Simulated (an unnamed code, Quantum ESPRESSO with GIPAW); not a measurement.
# SrHN: from the crystal structure to its NMR spectrum, part 2 of 2

Wanted: NMR shieldings and quadrupolar couplings for each site of SrHN.

Quantum ESPRESSO with GIPAW; PBEsol.

So far. Step 3 (Magnetic response): In this run the largest span is that of N (site symmetry m), with principal values -183.5, 1.0 and 13.2 ppm. On N the least shielded direction lies along its short bond to H.

**4. Quadrupolar couplings**

Level of this step: DFT, PBEsol, plane-wave PAW, default files, scalar-relativistic, field gradients (unnamed code).

2H, 14N and 87Sr have a quadrupole moment, which couples to the field gradient and broadens the lines. The gradient is a property of the ground-state density and needs no response; it is taken from a second code that counts the whole PAW charge. C_Q = eQV_zz/h, with Q = 0.00285783 barn for 2H, 0.02044 barn for 14N, 0.305 barn for 87Sr.

This step: DFT, PBEsol, plane-wave PAW, default files (PAW set soft_2), scalar-relativistic, field gradients (unnamed code), on the same atoms.

The input, input.yaml:

```yaml
crystal:
  lattice:
    - [7.54225214, 0.0, 0.0]
    - [0.0, 3.9526792, 0.0]
    - [0.0, 0.0, 5.59960362]
  atoms:
    - { symbol: Sr, position: [0.649224267, 0.25, 0.8131289691] }
    - { symbol: Sr, position: [0.149224267, 0.25, 0.6868710309] }
    - { symbol: Sr, position: [0.850775733, 0.75, 0.3131289691] }
    - { symbol: Sr, position: [0.350775733, 0.75, 0.1868710309] }
    - { symbol: "N", position: [0.8850510145, 0.75, 0.7612046726] }
    - { symbol: "N", position: [0.3850510145, 0.75, 0.7387953274] }
    - { symbol: "N", position: [0.6149489855, 0.25, 0.2612046726] }
    - { symbol: "N", position: [0.1149489855, 0.25, 0.2387953274] }
    - { symbol: H, position: [0.981605625, 0.75, 0.8948741342] }
    - { symbol: H, position: [0.481605625, 0.75, 0.6051258658] }
    - { symbol: H, position: [0.518394375, 0.25, 0.3948741342] }
    - { symbol: H, position: [0.018394375, 0.25, 0.1051258658] }
kpoints:
  mp_grid: { grid: [4, 7, 5] }
scf:
  occupations: { method: fixed }
hamiltonian:
  xc: pbesol
  pseudopotentials: { kind: paw, frozen_core: stored }
output:
  forces: false
  stress: false
  efg:
    quadrupole_moments_barn: { Sr: 0.305, "N": 0.02044, H: 0.00285783 }
  write_density: true
  write_potential: true
  elf: true
  volumetric_format: npy
```

On the command line:

```sh
$ dft run input.yaml --threads 4 --pin off --max-ram 8192MiB --backend cpu --events-out ev --progress --plain --runs-dir out
```

Output:

```text
[... set-up, SCF cycles and energies left out ...]
--- PAW observables at the nuclei: V_zz in 10²¹ V/m², potentials from the cell's mean, atoms counted from 1 ---
  atom   1  Sr V_zz =    +5.058012   η = 0.1918   by run symmetry: allowed   C_q = +37.3022 MHz
  atom   2  Sr V_zz =    +5.058012   η = 0.1918   by run symmetry: allowed   C_q = +37.3022 MHz
  atom   3  Sr V_zz =    +5.058012   η = 0.1918   by run symmetry: allowed   C_q = +37.3022 MHz
  atom   4  Sr V_zz =    +5.058012   η = 0.1918   by run symmetry: allowed   C_q = +37.3022 MHz
  atom   5  N  V_zz =    +5.943651   η = 0.0396   by run symmetry: allowed   C_q = +2.9376 MHz
  atom   6  N  V_zz =    +5.943651   η = 0.0396   by run symmetry: allowed   C_q = +2.9376 MHz
  atom   7  N  V_zz =    +5.943651   η = 0.0396   by run symmetry: allowed   C_q = +2.9376 MHz
  atom   8  N  V_zz =    +5.943651   η = 0.0396   by run symmetry: allowed   C_q = +2.9376 MHz
  atom   9  H  V_zz =    +3.500436   η = 0.0310   by run symmetry: allowed   C_q = +0.2419 MHz
  atom  10  H  V_zz =    +3.500436   η = 0.0310   by run symmetry: allowed   C_q = +0.2419 MHz
  atom  11  H  V_zz =    +3.500436   η = 0.0310   by run symmetry: allowed   C_q = +0.2419 MHz
  atom  12  H  V_zz =    +3.500436   η = 0.0310   by run symmetry: allowed   C_q = +0.2419 MHz
--- Band table (eV; the first three rows and the last of 36) ---
  k-point 0: bands = ["-26.3156", "-26.2499", "-26.2324", "-26.2134", "-9.0496", "-8.8399", "-8.8276", "-8.7145", "-8.4064", "-8.3981", "-8.3318", "-8.2337", "-8.1835", "-8.1579", "-8.1243", "-8.1032", "-6.5445", "-5.9883", "-5.6730", "-5.5425", "2.8331", "2.9849", "3.0649", "3.8783", "5.6820", "6.0299", "6.1000", "6.3957", "6.9423", "6.9615", "7.1720", "7.2063", "9.2129", "9.2644", "10.9178", "11.4862", "11.5792", "11.5918", "11.9286", "12.1889", "12.5161", "12.9205", "13.3919", "13.5887"]
  k-point 1: bands = ["-26.3077", "-26.2462", "-26.2404", "-26.2167", "-9.1623", "-8.9735", "-8.8556", "-8.5492", "-8.3938", "-8.3851", "-8.3224", "-8.2356", "-8.2235", "-8.2041", "-8.1356", "-8.1122", "-6.3453", "-5.9335", "-5.6061", "-5.4801", "2.6071", "2.7010", "3.3132", "3.7622", "5.5248", "5.7538", "6.0194", "6.3050", "6.8785", "6.9773", "6.9940", "7.1550", "9.3450", "9.7892", "11.1596", "11.3230", "11.5432", "11.8227", "11.8608", "12.3240", "12.8191", "13.1552", "13.2150", "13.5739"]
  k-point 2: bands = ["-26.2869", "-26.2613", "-26.2369", "-26.2255", "-9.2480", "-9.1745", "-8.8004", "-8.6272", "-8.3708", "-8.3290", "-8.3071", "-8.2595", "-8.1967", "-8.1871", "-8.1634", "-8.1421", "-6.0233", "-5.8832", "-5.4658", "-5.4051", "2.3529", "2.4356", "3.4076", "3.5407", "5.2911", "5.3434", "6.0354", "6.1397", "6.7552", "6.7709", "7.0066", "7.0644", "9.7537", "10.4508", "10.7328", "11.4802", "11.8627", "11.9970", "12.5910", "12.6810", "12.8316", "12.8845", "13.8677", "13.9246"]
  k-point 35: bands = ["-26.2412", "-26.2412", "-26.2321", "-26.2321", "-9.0625", "-9.0625", "-9.0049", "-9.0049", "-8.4322", "-8.4322", "-8.3881", "-8.3881", "-8.2489", "-8.2489", "-8.2174", "-8.2174", "-5.6665", "-5.6665", "-5.6333", "-5.6333", "2.8509", "2.8509", "3.0495", "3.0495", "5.6697", "5.6697", "5.9707", "5.9707", "6.2967", "6.2967", "6.4688", "6.4688", "11.1439", "11.1439", "11.3491", "11.3491", "12.2771", "12.2771", "12.4596", "12.4596", "14.1641", "14.1641", "14.2919", "14.2919"]

[the lines on potentials at the nuclei are left out]
```

The job ended after 7.6 s (4 threads of Arm Neoverse V1, shared host; peak memory 0.53 GiB).

Among nuclei of half-integer spin the second-order effect is largest for 87Sr on Sr (spin 9/2, C_Q 37.30 MHz): at 9.4 T it moves the centre of gravity of the MAS line by -6461 ppm from δ_iso, and by a quarter of that at twice the field, by δ_Q = −(3/40)(C_Q/ν0)²(1 + η²/3)[I(I+1) − 3/4]/[I²(2I−1)²] × 10⁶ ppm with ν0 = 17.4 MHz. A line so broad is out of reach of MAS and is recorded static.

**5. Sites, surroundings and shifts**

Spectra are read against a reference compound, and shifts rise as shieldings fall. A slope other than one corrects for the functional's tendency to overstate or understate differences of shielding. For ¹H and ⁷Li, with little paramagnetic shielding, slope and scatter come mostly from geometry, vibration and the shape term.

Reference lines, from the same functional and files: 1H: δ = (29.71 − σ) / 1.204, zero at TMS, fitted to 11 measured values, from Ca(BH4)2, Ca(OH)2, CsH2PO4, LiBH4, LiH, MgH2, NaH, NaOH and NH4H2PO4, with a scatter of 0.61 ppm r.m.s., with σ taken with the shape term of a sphere (5.5 ppm here). Kinds of site that fitted badly were split off after the misses were seen, so the scatter is that of the points kept.

Covalently bonded atoms count as neighbours within 1.18 times the sum of their radii. Otherwise a cation's neighbours lie within 1.2 times its shortest bond (1.3 for large cations, each anion's radius taken off where they differ), and an anion's are the cations that count it.

```csv
site,atom no.,atoms in cell,surroundings,bonds (Å),δ_iso (ppm),C_Q (MHz),η_Q
Sr,1,4,SrN6,2.52 to 3.10,-,37.3,0.19
N,5,4,bound to H,1.044,-,2.94,0.04
H,9,4,bound to N,1.044,1.00,0.242,0.03
```

Simulated spectrum, 1H MAS at 25 kHz, 23.5 T (1000.6 MHz), lines broadened by 0.5 ppm; rigid lattice, with dipolar and J couplings left out: a single narrow line at 1.00 ppm.

Simulated spectrum: 15N MAS at 8 kHz, 7.05 T (30.4 MHz), lines broadened by 1.3 ppm; the axis counts ppm from the isotropic position of N, as −Δσ; rigid lattice, with dipolar and J couplings left out. Its lines over 1.5 % of the strongest:

```csv
offset (ppm),area
0.0,1.00
-262.8,0.02
```

Spinning sidebands lie 262.8 ppm apart.

**6. What the settings change**

Each row names what was changed: the structure as given shows what the relaxation did; another cutoff tests the basis; another functional shows how far the paramagnetic term hangs on the exchange-correlation form.

Changes of σ_iso (ppm) against the run above (PBEsol, cutoffs 55 and 340 Ry, mesh 4×7×5).

```csv
run,f-sum miss,Sr,N,H
structure as given,0.012,+12.3,-0.8,+0.41
cutoffs 45 and 340 Ry (coarse on purpose),0.015,-0.8,-0.2,-0.07
LDA,0.011,-39.4,-14.1,-0.34
```

The largest move is -39.4 ppm, on Sr, from LDA.

**7. What came out**

* 1H shift: 1.00 ppm
* 2H size of C_Q: 0.242 MHz
* 15N shielding without shape term: -56.4 ppm
* 14N size of C_Q: 2.94 MHz
* 87Sr shielding without shape term: 2455 ppm
* 87Sr size of C_Q: 37.30 MHz

**Reading.** 1H has one site (bound to N), with isotropic shift 1.00 ppm. A finer mesh and a higher cutoff were not carried through on these files. The cheaper run with cutoffs 45 and 340 Ry is off by 0.065 ppm on H, and by 0.76 ppm at most. The largest change with the functional is 39.4 ppm in absolute shielding; part of that drops out once each functional has its own reference line. The scalar-relativistic files are used with non-relativistic response operators, which weighs most on the heavy atoms' own shieldings. Hydrogen's values are less sure: spans of ¹H carry errors of some ppm on PAW files, the bulk susceptibility matters on its narrow scale, and it is treated as a fixed classical nucleus at 0 K. This build of gipaw.x prints that it is not audited and that its numbers are no references by themselves. It also reports spline_ps as false although the input sets it; why was not traced. The field gradients use PAW files made for PBE. Without spin-orbit coupling, gradients at and beside the heavy atoms are unsure.

[Banner, clock, file and message-heading lines were taken out of the pw.x and gipaw.x logs.]

[Logs are printed without paths, hosts, clocks, repeated set-up lines and the standing remarks that a program may print on its own settings, such as how far it seeks lower states.]

[Hosts, paths, dates, database ids (printed as entryN), source tags and the programs' standing remarks are cut or masked in the printed files.]

[Where no reference line passes its bar on scatter, no shift is given, so a measured shift of this compound may stand uncompared.]

[This study's Quantum ESPRESSO runs used a patched development version (8.0dev).]
